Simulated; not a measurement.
# TiBrO (Pmmn): phonons and vibrational spectra

Task: relax TiBrO (Pmmn), then find its harmonic phonons.

Method: DFT PBEsol, scalar-relativistic, plane waves, PAW.

**Measured values to reproduce.**

For TiOBr, high-temperature orthorhombic (single crystal, chemical vapour transport, 100 K), “Symmetry disquisition on the TiOX phase diagram” (2007, arxiv:0704.0170) gives, by polarised Raman, 532 nm: Raman mode (Ag mode 1 (mainly Br motion along c)) 142.7 cm⁻¹; Raman mode (Ag mode 2 (mainly Ti motion along c)) 329.8 cm⁻¹; Raman mode (Ag mode 3 (mainly O motion along c)) 389.9 cm⁻¹.

## (1) Set-up

Symmetry: Pmmn, No. 59, orthorhombic system. Conventional cell: a = 3.487 Å, b = 3.787 Å, c = 8.529 Å, α = 90.00°, β = 90.00°, γ = 90.00°. Nearest to Ti lie 4 O at 1.95 to 2.24 Å and 2 Br at 2.54 Å. Nearest to Br lie 2 Ti at 2.54 Å. Nearest to O lie 4 Ti at 1.95 to 2.24 Å. Farther neighbours and most contacts between anions are not listed.

## (2) Coarse relaxation

The start is far from rest, so a relaxation with loose tolerances brings it close first.

The input, input.yaml:

```yaml
crystal:
  lattice:
    - [3.487, 0.0, 0.0]
    - [0.0, 3.787, 0.0]
    - [0.0, 0.0, 8.529]
  atoms:
    - { symbol: Ti, position: [0.0, 0.5, 0.1108] }
    - { symbol: Ti, position: [0.5, 0.0, 0.8892] }
    - { symbol: Br, position: [0.5, 0.5, 0.328] }
    - { symbol: Br, position: [0.0, 0.0, 0.672] }
    - { symbol: O, position: [0.5, 0.5, 0.945] }
    - { symbol: O, position: [0.0, 0.0, 0.055] }
kpoints:
  mp_grid: { grid: [6, 6, 4] }
hamiltonian:
  xc: pbesol
scf:
  occupations: { method: gaussian, width: 0.1 }
output:
  forces: true
  stress: true
  eigenvalues: true
relax:
  adjacent_minimum: "off"
  f_tol: 0.05
  max_steps: 80
  cell: { stress_tol: 0.5 }
```

Run with:

```bash
$ dft run input.yaml --threads 16 --pin off --max-ram 61440MiB --backend cuda --events-out ev --progress --plain --runs-dir out
```

Numbers of over 12 decimals in the logs are rounded to 6 here.

Log:

```text
The last accepted step is kept in <dir> (removed where the run ends without a failure and the disk answers)
Engine: dft, aarch64-unknown-linux-gnu
Pseudopotentials: kind: paw
Pseudopotential: Ti, paw, valence charge 12, recommended cutoff 420 eV (normal), Ti.paw
Pseudopotential: Br, paw, valence charge 7, recommended cutoff 420 eV (normal), Br.paw
Pseudopotential: O, paw, valence charge 6, recommended cutoff 420 eV (normal), O.paw
Functional definition: PBEsol
  exchange = pbesol_x
  correlation = pbesol_c
[...]
F+E_penalty+E_count = -11550.58564542 eV   max|allowed force component| = 2.062e-2 eV/Å   (the final SCF, on the basis selected at the relaxed cell)
  cell:  # Å, volume = 109.0354 Å³
    - [3.328142, 0.0, 0.0]
    - [0.0, 3.969727, 0.0]
    - [0.0, 0.0, 8.252869]
  atoms:
    - { symbol: Ti, position: [0, 0.500000, 0.078170] }
    - { symbol: Ti, position: [0.5, 0.0, 0.921830] }
    - { symbol: Br, position: [0.5, 0.500000, 0.312512] }
    - { symbol: Br, position: [0, 0.0, 0.687488] }
    - { symbol: O, position: [0.5, 0.500000, 0.930048] }
    - { symbol: O, position: [0, 0.0, 0.069952] }
[key lines of the parts left out:]
P = ⅓ Tr σ = 0.1091 GPa (1.091 kbar)
```

Wall time 6 s (1 × NVIDIA GB200 with 16 threads of Arm Neoverse V2, shared host); peak memory 1.1 GiB; 16 s of CPU time.

This run has no spin polarisation, although Ti can carry a moment.

The steps of the relaxation:

```csv
step,energy less that of the first step (eV),largest force component (eV/Å),pressure (GPa),volume (Å³)
1,0.0000,0.7147,-4.02,112.63
2,-0.1915,0.5464,-0.42,108.26
3,-0.3231,0.7891,1.60,108.21
4,-0.4305,0.2297,2.96,111.14
5,-0.6100,0.2302,0.33,113.87
6,-0.6153,0.0523,-0.05,113.88
7,-0.6190,0.0549,-0.26,112.67
8,-0.6218,0.0226,-0.13,111.83
9,-0.6274,0.0204,0.12,109.04
10,-0.6274,0.0206,0.11,109.04
```

The log counts 1 steps on a newly chosen plane-wave basis, not all of them marked here; energy and pressure can jump at such steps.

Forces are held to the 8 operations that the run works with; a distortion that breaks them can't arise in this run.

```
conventional cell, symmetrised  before  after  change
                         a (Å)   3.487  3.328  -4.6 %
                         b (Å)   3.787  3.970  +4.8 %
                         c (Å)   8.529  8.253  -3.2 %
              volume (Å³/atom)   18.77  18.17  -3.2 %
```

The atoms that moved most (Å, as changes of fractional coordinates times the final cell):

```
atom     dx     dy      dz  length
 Ti2  0.000  0.000   0.269   0.269
 Ti1  0.000  0.000  -0.269   0.269
 Br3  0.000  0.000  -0.128   0.128
 Br4  0.000  0.000   0.128   0.128
  O5  0.000  0.000  -0.123   0.123
  O6  0.000  0.000   0.123   0.123
```

The relaxed structure:

```xyz
6
Lattice="3.3281 0.0000 0.0000 0.0000 3.9697 0.0000 0.0000 0.0000 8.2529" Properties=species:S:1:pos:R:3 pbc="T T T"
Ti    0.0000    1.9849    0.6451
Ti    1.6641    0.0000    7.6077
Br    1.6641    1.9849    2.5791
Br    0.0000    0.0000    5.6737
O     1.6641    1.9849    7.6756
O     0.0000    0.0000    0.5773
```

Numbers from this step:

| Item | Value |
| --- | --- |
| pressure | 0.1091 GPa |
| volume per atom | 18.17 Å³ |
| gap on the k-mesh | 0 eV |

In this step the volume went from 18.77 to 18.17 Å³/atom.

## (3) Relaxation

The cell and atoms are relaxed, since residual forces and stress would shift the frequencies.

The input, input.yaml:

```yaml
crystal:
  lattice:
    - [3.3281421778, 0.0, 0.0]
    - [0.0, 3.9697274983, 0.0]
    - [0.0, 0.0, 8.2528691389]
  atoms:
    - { symbol: Ti, position: [0.0, 0.5, 0.0781698586] }
    - { symbol: Ti, position: [0.5, 0.0, 0.9218301414] }
    - { symbol: Br, position: [0.5, 0.5, 0.312512464] }
    - { symbol: Br, position: [0.0, 0.0, 0.687487536] }
    - { symbol: O, position: [0.5, 0.5, 0.9300481257] }
    - { symbol: O, position: [0.0, 0.0, 0.0699518743] }
kpoints:
  mp_grid: { grid: [10, 8, 4] }
hamiltonian:
  xc: pbesol
scf:
  occupations: { method: gaussian, width: 0.1 }
output:
  forces: true
  stress: true
  eigenvalues: true
relax:
  adjacent_minimum: "off"
  f_tol: 0.005
  max_steps: 80
  cell: { stress_tol: 0.05 }
```

Log:

```text
[...]
GPU FFT provider: cuFFT
GPU libraries: cuBLAS 13.8.1, cuFFT 12.4.0, cuSOLVER 12.3.2
[...]
Crystal: 6 atoms, lattice volume = 109.035 Å³
Basis set: ecut = 420 eV, 2149 PW (Γ), exchange–correlation on 48×54×120 points (8 copies of the dense FFT grid, shifted against one another)
[...]
cell:  # Å, volume = 109.7669 Å³
    - [3.343573, 0, 1.2604388246244896e-18]
    - [0, 4.024027, 0]
    - [3.1255385501862855e-18, 0, 8.158300]
  atoms:
    - { symbol: Ti, position: [7.749819150943149e-19, 0.5, 0.072540] }
    - { symbol: Ti, position: [0.5, 0, 0.927460] }
    - { symbol: Br, position: [0.5, 0.5, 0.312459] }
    - { symbol: Br, position: [0, 0, 0.687541] }
    - { symbol: O, position: [0.5, 0.5, 0.933651] }
    - { symbol: O, position: [4.960037982821492e-19, 0, 0.066349] }
[key lines of the parts left out:]
SCF converged after 6 iterations
Free energy (F): -11550.578057 eV
Fermi energy:    7.765568 eV
P = ⅓ Tr σ = 0.0317 GPa (0.317 kbar)
```

It took 6.8 s on 1 × NVIDIA GB200 with 16 threads; peak memory 1.1 GiB.

Step by step:

```csv
step,energy less that of the first step (eV),largest force component (eV/Å),pressure (GPa),volume (Å³)
1,0.0000,0.2468,0.21,109.04
2,-0.0076,0.2133,-0.12,109.18
3,0.0989,1.0478,-0.69,111.16
4,-0.0283,0.1176,-0.52,109.74
5,-0.0285,0.1712,0.69,109.10
6,-0.0313,0.0073,-0.09,109.76
7,-0.0315,0.0030,0.06,109.64
8,-0.0313,0.0032,0.01,109.77
9*,-0.0325,0.0031,0.03,109.77
```

Relaxation steps marked * repeat the geometry before them on a plane-wave basis chosen anew for their cell, so energy and pressure can jump there. Relaxation steps 3, 5 were tried and not accepted.

The run keeps the 8 symmetry operations that it works with, so distortions that break them were not tested.

| conventional cell, symmetrised | before | after | change |
| --- | --- | --- | --- |
| a (Å) | 3.328 | 3.344 | +0.5 % |
| b (Å) | 3.970 | 4.024 | +1.4 % |
| c (Å) | 8.253 | 8.158 | -1.1 % |
| volume (Å³/atom) | 18.17 | 18.29 | +0.7 % |

The atoms that moved most (Å, as changes of fractional coordinates times the final cell):

```csv
atom,dx,dy,dz,length
Ti2,0.000,0.000,0.046,0.046
Ti1,0.000,0.000,-0.046,0.046
O5,0.000,0.000,0.029,0.029
O6,0.000,0.000,-0.029,0.029
```

The relaxed structure:

```xyz
6
Lattice="3.3436 0.0000 0.0000 0.0000 4.0240 0.0000 0.0000 0.0000 8.1583" Properties=species:S:1:pos:R:3 pbc="T T T"
Ti    0.0000    2.0120    0.5918
Ti    1.6718    0.0000    7.5665
Br    1.6718    2.0120    2.5491
Br    0.0000    0.0000    5.6092
O     1.6718    2.0120    7.6170
O     0.0000    0.0000    0.5413
```

Numbers from this step:

- pressure: 0.03173 GPa
- volume per atom: 18.29 Å³

In this step the volume went from 18.17 to 18.29 Å³/atom.

## (4) Relaxing to small forces for the phonons

Phonons need a cell at rest on their own settings, so the relaxation is repeated with tight tolerances on forces and stress, using the mesh and the filling of the phonon run that follows.

The input, input.yaml:

```yaml
crystal:
  lattice:
    - [3.3435731001, 0.0, 0.0]
    - [0.0, 4.0240270019, 0.0]
    - [0.0, 0.0, 8.1583000363]
  atoms:
    - { symbol: Ti, position: [0.0, 0.5, 0.0725398605] }
    - { symbol: Ti, position: [0.5, 0.0, 0.9274601395] }
    - { symbol: Br, position: [0.5, 0.5, 0.3124593792] }
    - { symbol: Br, position: [0.0, 0.0, 0.6875406208] }
    - { symbol: O, position: [0.5, 0.5, 0.9336514361] }
    - { symbol: O, position: [0.0, 0.0, 0.0663485639] }
kpoints:
  mp_grid: { grid: [10, 8, 4] }
hamiltonian:
  xc: pbesol
scf:
  occupations: { method: methfessel_paxton, width: 0.15 }
output:
  forces: true
  stress: true
  eigenvalues: true
relax:
  adjacent_minimum: "off"
  f_tol: 0.001
  max_steps: 60
  cell: { stress_tol: 0.01 }
```

Log:

```text
[...]
GPU FFT provider: cuFFT
GPU libraries: cuBLAS 13.8.1, cuFFT 12.4.0, cuSOLVER 12.3.2
[...]
Crystal: 6 atoms, lattice volume = 109.767 Å³
Basis set: ecut = 420 eV, 2145 PW (Γ), exchange–correlation on 48×54×120 points (8 copies of the dense FFT grid, shifted against one another)
[...]
cell:  # Å, volume = 109.7727 Å³
    - [3.344471, 0, 0]
    - [0, 4.025974, 0]
    - [0, 0, 8.152595]
  atoms:
    - { symbol: Ti, position: [0, 0.5, 0.072308] }
    - { symbol: Ti, position: [0.5, 0, 0.927692] }
    - { symbol: Br, position: [0.5, 0.5, 0.312499] }
    - { symbol: Br, position: [0.0, 0, 0.687501] }
    - { symbol: O, position: [0.5, 0.5, 0.933657] }
    - { symbol: O, position: [0, 0, 0.066343] }
[key lines of the parts left out:]
SCF converged after 6 iterations
Free energy (F): -11550.572042 eV
Fermi energy:    7.769419 eV
P = ⅓ Tr σ = -0.0003 GPa (-0.003 kbar)
```

Run time: 6 s. Hardware: 1 × NVIDIA GB200 with 16 threads; peak memory 1.1 GiB; 20 s of CPU time.

Little changed from the start: no atom moved by 0.005 Å and no cell edge by 0.1 %.

This step gave:

- pressure: -2.68e-4 GPa
- volume per atom: 18.30 Å³

The largest force component left is 0.27 meV/Å and the pressure is 0.000 GPa, within the tolerances set. The cell now holds 18.30 Å³/atom.

## (5) Linear response at the zone centre

The zone centre is the only wavevector solved here; it holds the modes that light can see, as far as symmetry allows. No field response is asked, since the mesh shows no gap.

The input, input.yaml:

```yaml
crystal:
  lattice:
    - [3.3444709971, 0.0, 0.0]
    - [0.0, 4.0259737276, 0.0]
    - [0.0, 0.0, 8.1525945742]
  atoms:
    - { symbol: Ti, position: [0.0, 0.5, 0.0723077524] }
    - { symbol: Ti, position: [0.5, 0.0, 0.9276922476] }
    - { symbol: Br, position: [0.5, 0.5, 0.3124993922] }
    - { symbol: Br, position: [0.0, 0.0, 0.6875006078] }
    - { symbol: O, position: [0.5, 0.5, 0.9336574163] }
    - { symbol: O, position: [0.0, 0.0, 0.0663425837] }
kpoints:
  mp_grid: { grid: [10, 8, 4] }
hamiltonian:
  xc: pbesol
scf:
  occupations: { method: methfessel_paxton, width: 0.15 }
output:
  eigenvalues: true
phonons:
  method: dfpt
```

Log:

```text
zone centre: on kpoints.mp_grid the ground state, and the responses unless they are solved on pairs of k-points, stand on 90 of the mesh's 320 k-points, reduced under 4 symmetry operations, with k and −k counted as one. Each operation leaves every solved displacement unchanged or reverses it
[...]
GPU FFT provider: cuFFT
GPU libraries: cuBLAS 13.8.1, cuFFT 12.4.0, cuSOLVER 12.3.2
[...]
Crystal: 6 atoms, lattice volume = 109.773 Å³
Basis set: ecut = 420 eV, 2145 PW (Γ), exchange–correlation on 48×60×120 points (8 copies of the dense FFT grid, shifted against one another)
Bands: 31, of which v1, the nominal top of the filled ones, is band 25 counted from 1 (24 counted from 0)
Symmetry: 8 space group operations
k-points: 90 of 320 (irreducible under 4 space group operations, time reversal used)
[...]
GPU buffer pool allocated for 43200 grid points (all kernels)
[...]
SCF iter   1: F=—  HF=-11550.611712 eV  |F-HF|=—  |Δ(HF+E_count)|=         —  Δρ=1.25e-2  dr2=1.51e-1  ethr=1.77e-3  ⟨swp⟩=6.5  Hψ=12800  notcnv=0
[...]
SCF iter  10: F=-11550.572042 eV  HF=-11550.572042 eV  |F-HF|=3.64e-12  |Δ(HF+E_count)|=  5.64e-11  S|Δr|=    0.00e0  Δρ=7.85e-8  dr2=3.45e-12  ethr=1.00e-12  ⟨swp⟩=7.8  Hψ=17611  notcnv=0
SCF 1 converged in 10 iterations: F = -11550.572042 eV  dr2 = 3.45e-12
[...]
NSCF: frozen V_eff on 90 k-points, pencils in batches of 32, up to order 124
[...]
NSCF: frozen V_eff on 90 k-points
[...]
DFPT response loops at q = (0, 0, 0) (fractional): preconditioner auto → Kerker (q_TF=auto, 2.393 Å⁻¹) (partly filled bands, converged f_vac=0.107); β = 1.00, the filter's whole step (`scf.mixing.beta` (0.50) is not read by the response loops under this deck's `scf.mixing.preconditioner`; to damp them name `kerker` or `kerker_dos`, under which they read `scf.mixing.beta`, and type it under 1.00, their step now; both keys bind the ground state too); Anderson in place of MSR1; while a model of the screening serves, it and β = 1 on shorter waves in the place of filter and β
SCF converged after 10 iterations
[...]
Free energy (F): -11550.572042 eV
[...]
Internal energy: -11550.569940 eV  (E = F + TS)
E sigma→0 (E₀):  -11550.571516 eV
Entropy (-TS):   -0.002102 eV (-0.350 meV/atom)
Fermi energy:    7.769419 eV
[...]
--- Band table (eV; the first three rows and the last of 90) ---
  k-point 0: bands = [... 21 lower, 4.9288, 5.2751, 5.7611, 6.5907, 7.6837, 8.2491, 8.5074, 8.6521, ... 2 higher]
  k-point 1: bands = [... 21 lower, 4.9383, 5.3229, 5.7065, 6.5908, 7.6905, 8.2695, 8.4640, 8.6629, ... 2 higher]
  k-point 2: bands = [... 21 lower, 4.9482, 5.3902, 5.6325, 6.5908, 7.6973, 8.3053, 8.4052, 8.6709, ... 2 higher]
  k-point 89: bands = [... 21 lower, 3.7182, 4.6502, 4.6502, 8.3776, 8.3776, 8.7955, 8.7955, 9.1860, ... 2 higher]
--- Phonons (Γ-DFPT): 9 representative perturbations + reference (Σ response iterations 44) ---
  ASR residual: 1.225e-4 → 0.000e0 eV/Å²; symmetrization residual: 4.800e-10 eV/Å²
  ASR residual per site (eV/Å²): 6.15e-5 6.15e-5 4.18e-5 4.18e-5 1.23e-4 1.23e-4
  Γ frequencies (cm⁻¹): 0.00 0.00 0.00 66.79 97.13 101.16 132.91 145.80 192.74 225.02 259.95 309.51 414.94 471.72 475.15 490.74 538.98 562.46
  non-analytic LO–TO correction: not included (Born effective charges unavailable; polar crystals: no LO–TO splitting at Γ)
```

It took 4.9 s on 1 × NVIDIA GB200 with 16 threads; peak memory 3.3 GiB; 15 s of CPU time.

In the SCF lines HF is the Harris–Foulkes energy and dr2 the Hartree energy of the density residual, in eV; the loop may stop once dr2 is under the threshold and the program's other checks hold. Hψ counts applications of the Hamiltonian.

This step gave:

| Quantity | Value |
| --- | --- |
| sum-rule residual before enforcement | 1.23e-4 eV/Å² |
| point group | mmm |
| highest optical mode at the zone centre (no LO-TO term) | 562.5 cm⁻¹ |
| lowest optical zone-centre mode | 66.79 cm⁻¹ |

Patterns of degenerate modes are one choice out of their space. Modes at Γ, with each element's share of the kinetic energy:

```
mode  frequency (cm⁻¹)  symmetry  Ti %  Br %  O %
   1               0.0  acoustic    33    56   11
   2               0.0  acoustic    33    56   11
   3               0.0  acoustic    33    56   11
   4              66.8       B3g     1    99    0
   5              97.1       B2g     3    97    0
   6             101.2       B2u    42    44   14
   7             132.9        Ag    17    82    1
   8             145.8       B3u    45    44   11
   9             192.7       B2g    86     3   11
  10             225.0       B3g    84     1   14
  11             259.9       B1u    43    44   13
  12             309.5        Ag    79    18    3
  13             414.9        Ag     4     0   96
  14             471.7       B2g    12     0   88
  15             475.1       B1u    24     0   76
  16             490.7       B3u    22     0   78
  17             539.0       B2u    25     0   75
  18             562.5       B3g    15     0   85
```

Displacements in mode 4 (66.8 cm⁻¹), the largest set to 1:
```
Ti1  0.00  0.13  0.00
Ti2  0.00 -0.13  0.00
Br3  0.00  1.00  0.00
Br4  0.00 -1.00  0.00
O5   0.00 -0.12  0.00
O6   0.00  0.12  0.00
```

Displacements in mode 10 (225.0 cm⁻¹), the largest set to 1:
```
Ti1  0.00  1.00  0.00
Ti2  0.00 -1.00  0.00
Br3  0.00 -0.09  0.00
Br4  0.00  0.09  0.00
O5   0.00 -0.71  0.00
O6   0.00  0.71  0.00
```

Before it was imposed, the acoustic sum rule was missed by 1.2e-4 eV/Å². Small misses are needed for a sound result but don't prove that mesh and cutoff are converged. The lowest optical mode is real, 66.8 cm⁻¹.

## (6) Summary of results

```json
{"space group after relaxation (within 0.01 Å)": "Pmmn", "volume per atom": "18.3 Å³", "electronic character": "no gap on this mesh", "highest optical mode at the zone centre (no LO-TO term)": "562 cm⁻¹", "lowest optical zone-centre mode": "66.8 cm⁻¹", "imaginary modes at Γ (the only wavevector solved)": "none"}
```

**Reading.** The structure is stable against zone-centre distortions, since no mode there is imaginary; other wavevectors were not solved, so zone-boundary instabilities are untested. The optical modes at Γ span 67 to 562 cm⁻¹. No dispersion was computed. The highest mode in this list at Γ, 562.5 cm⁻¹, is mostly motion of O (85 % of the kinetic energy). With no gap, or one that is small against the smearing, the frequencies hang on the k mesh and the smearing, most of all near Kohn anomalies. These are harmonic frequencies at zero temperature: anharmonic shifts, linewidths and thermal expansion are left out.

Computed beside measured:

```
                                        quantity  measured   PBEsol, PAW
Raman mode, Ag mode 1 (mainly Br motion … (cm⁻¹)     142.7  133 (-6.9 %)
Raman mode, Ag mode 2 (mainly Ti motion … (cm⁻¹)     329.8  310 (-6.2 %)
 Raman mode, Ag mode 3 (mainly O motion … (cm⁻¹)     389.9  415 (+6.4 %)
```

Measured values from arxiv:0704.0170 (2007).

How well it matches: Measured modes were matched to the nearest mode of that symmetry; at PBEsol, PAW, 3 of them have a partner, and the computed frequencies miss them by 6.5 % on average (mean signed -2.2 %). The magnetic state of these runs (no moments) need not be that of the sample, so the match is not graded. For Raman mode the calculation has a static lattice, without zero-point motion or thermal expansion (measured at up to 100 K).

[Logs are printed without paths, hosts, clocks, repeated set-up lines and the standing remarks that a program may print on its own settings, such as how far it seeks lower states.]

[Hosts, paths, dates, database ids (printed as entryN), source tags and the programs' standing remarks are cut or masked in the printed files.]
